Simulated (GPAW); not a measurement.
Two runs on NaCuO2 (C2/m).

The structure is monoclinic, space group C2/m (No. 12). The conventional cell has a = 6.354 Å, b = 2.748 Å, c = 6.104 Å, α = 90.00°, β = 120.76°, γ = 90.00°. Na has 6 O at 2.31 to 2.39 Å nearest. Cu has 4 O at 1.85 Å nearest. Nearest to O lie 2 Cu at 1.85 Å and 3 Na at 2.31 to 2.39 Å. Farther neighbours and most contacts between anions are not listed.

```
Na Cu O
1.0
     3.17703   -1.37400    0.00000
     3.17703    1.37400    0.00000
    -3.12159    0.00000    5.24582
Na Cu O
1 1 2
Direct
  0.50000 0.50000 0.50000
  0.00000 0.00000 0.00000
  0.65500 0.65500 0.23000
  0.34500 0.34500 0.77000
```

The cell and positions come from the Crystallography Open Database and are kept as given unless a step says otherwise.

The first (GPAW, G0W0 on LDA, PAW, 4×4×2 mesh, 71 bands, screening to 78 eV, Godby-Needs plasmon pole) moved the gap on the mesh from 0.52 eV to 2.26 eV.

What gap does the second give (GPAW, G0W0 on LDA, PAW, 4×4×2 mesh, 71 bands, screening to 78 eV, full frequency, Hilbert transform)?

2.06 eV, that is −0.20 eV from the first. The treatment of frequency matters here.

These stock PAW sets were not made for GW.

In the G0W0 run levels were corrected at 3 k points alone, so a gap called «on the mesh» is the least over those, and an edge elsewhere would be missed.

Wall times in the study that this comes from, which may hold more runs than are used here (GPAW, LDA, NaCuO2, 4 atoms, cutoff 600 eV), all on 4 MPI ranks of Arm Neoverse V1, shared host:

| run | k-mesh | bands | screening cutoff | frequencies | wall time |
| --- | --- | --- | --- | --- | --- |
| SCF | 10×10×4 | – | – | – | 25 s |
| states at fixed density | 4×4×2 | 164 | – | – | 20 s |
| G0W0 | 4×4×2 | 71 | 78 eV | plasmon pole | 23 s |
| G0W0 | 4×4×2 | 71 | 78 eV | full frequency | 36 s |

Each time is that of one step. Some steps read the files of earlier runs, which need not all be listed here.

[Paths, hosts, dates, memory and timing lines, banners, echoed tables and standing remarks are left out of the program output.]

[Logs are printed without paths, hosts, clocks, repeated set-up lines and the standing remarks that a program may print on its own settings, such as how far it seeks lower states.]

[Runs of the session that timed out or met a known fault of the program may be left out.]

[Hosts, paths, dates, database ids (printed as entryN), source tags and the programs' standing remarks are cut or masked in the printed files.]
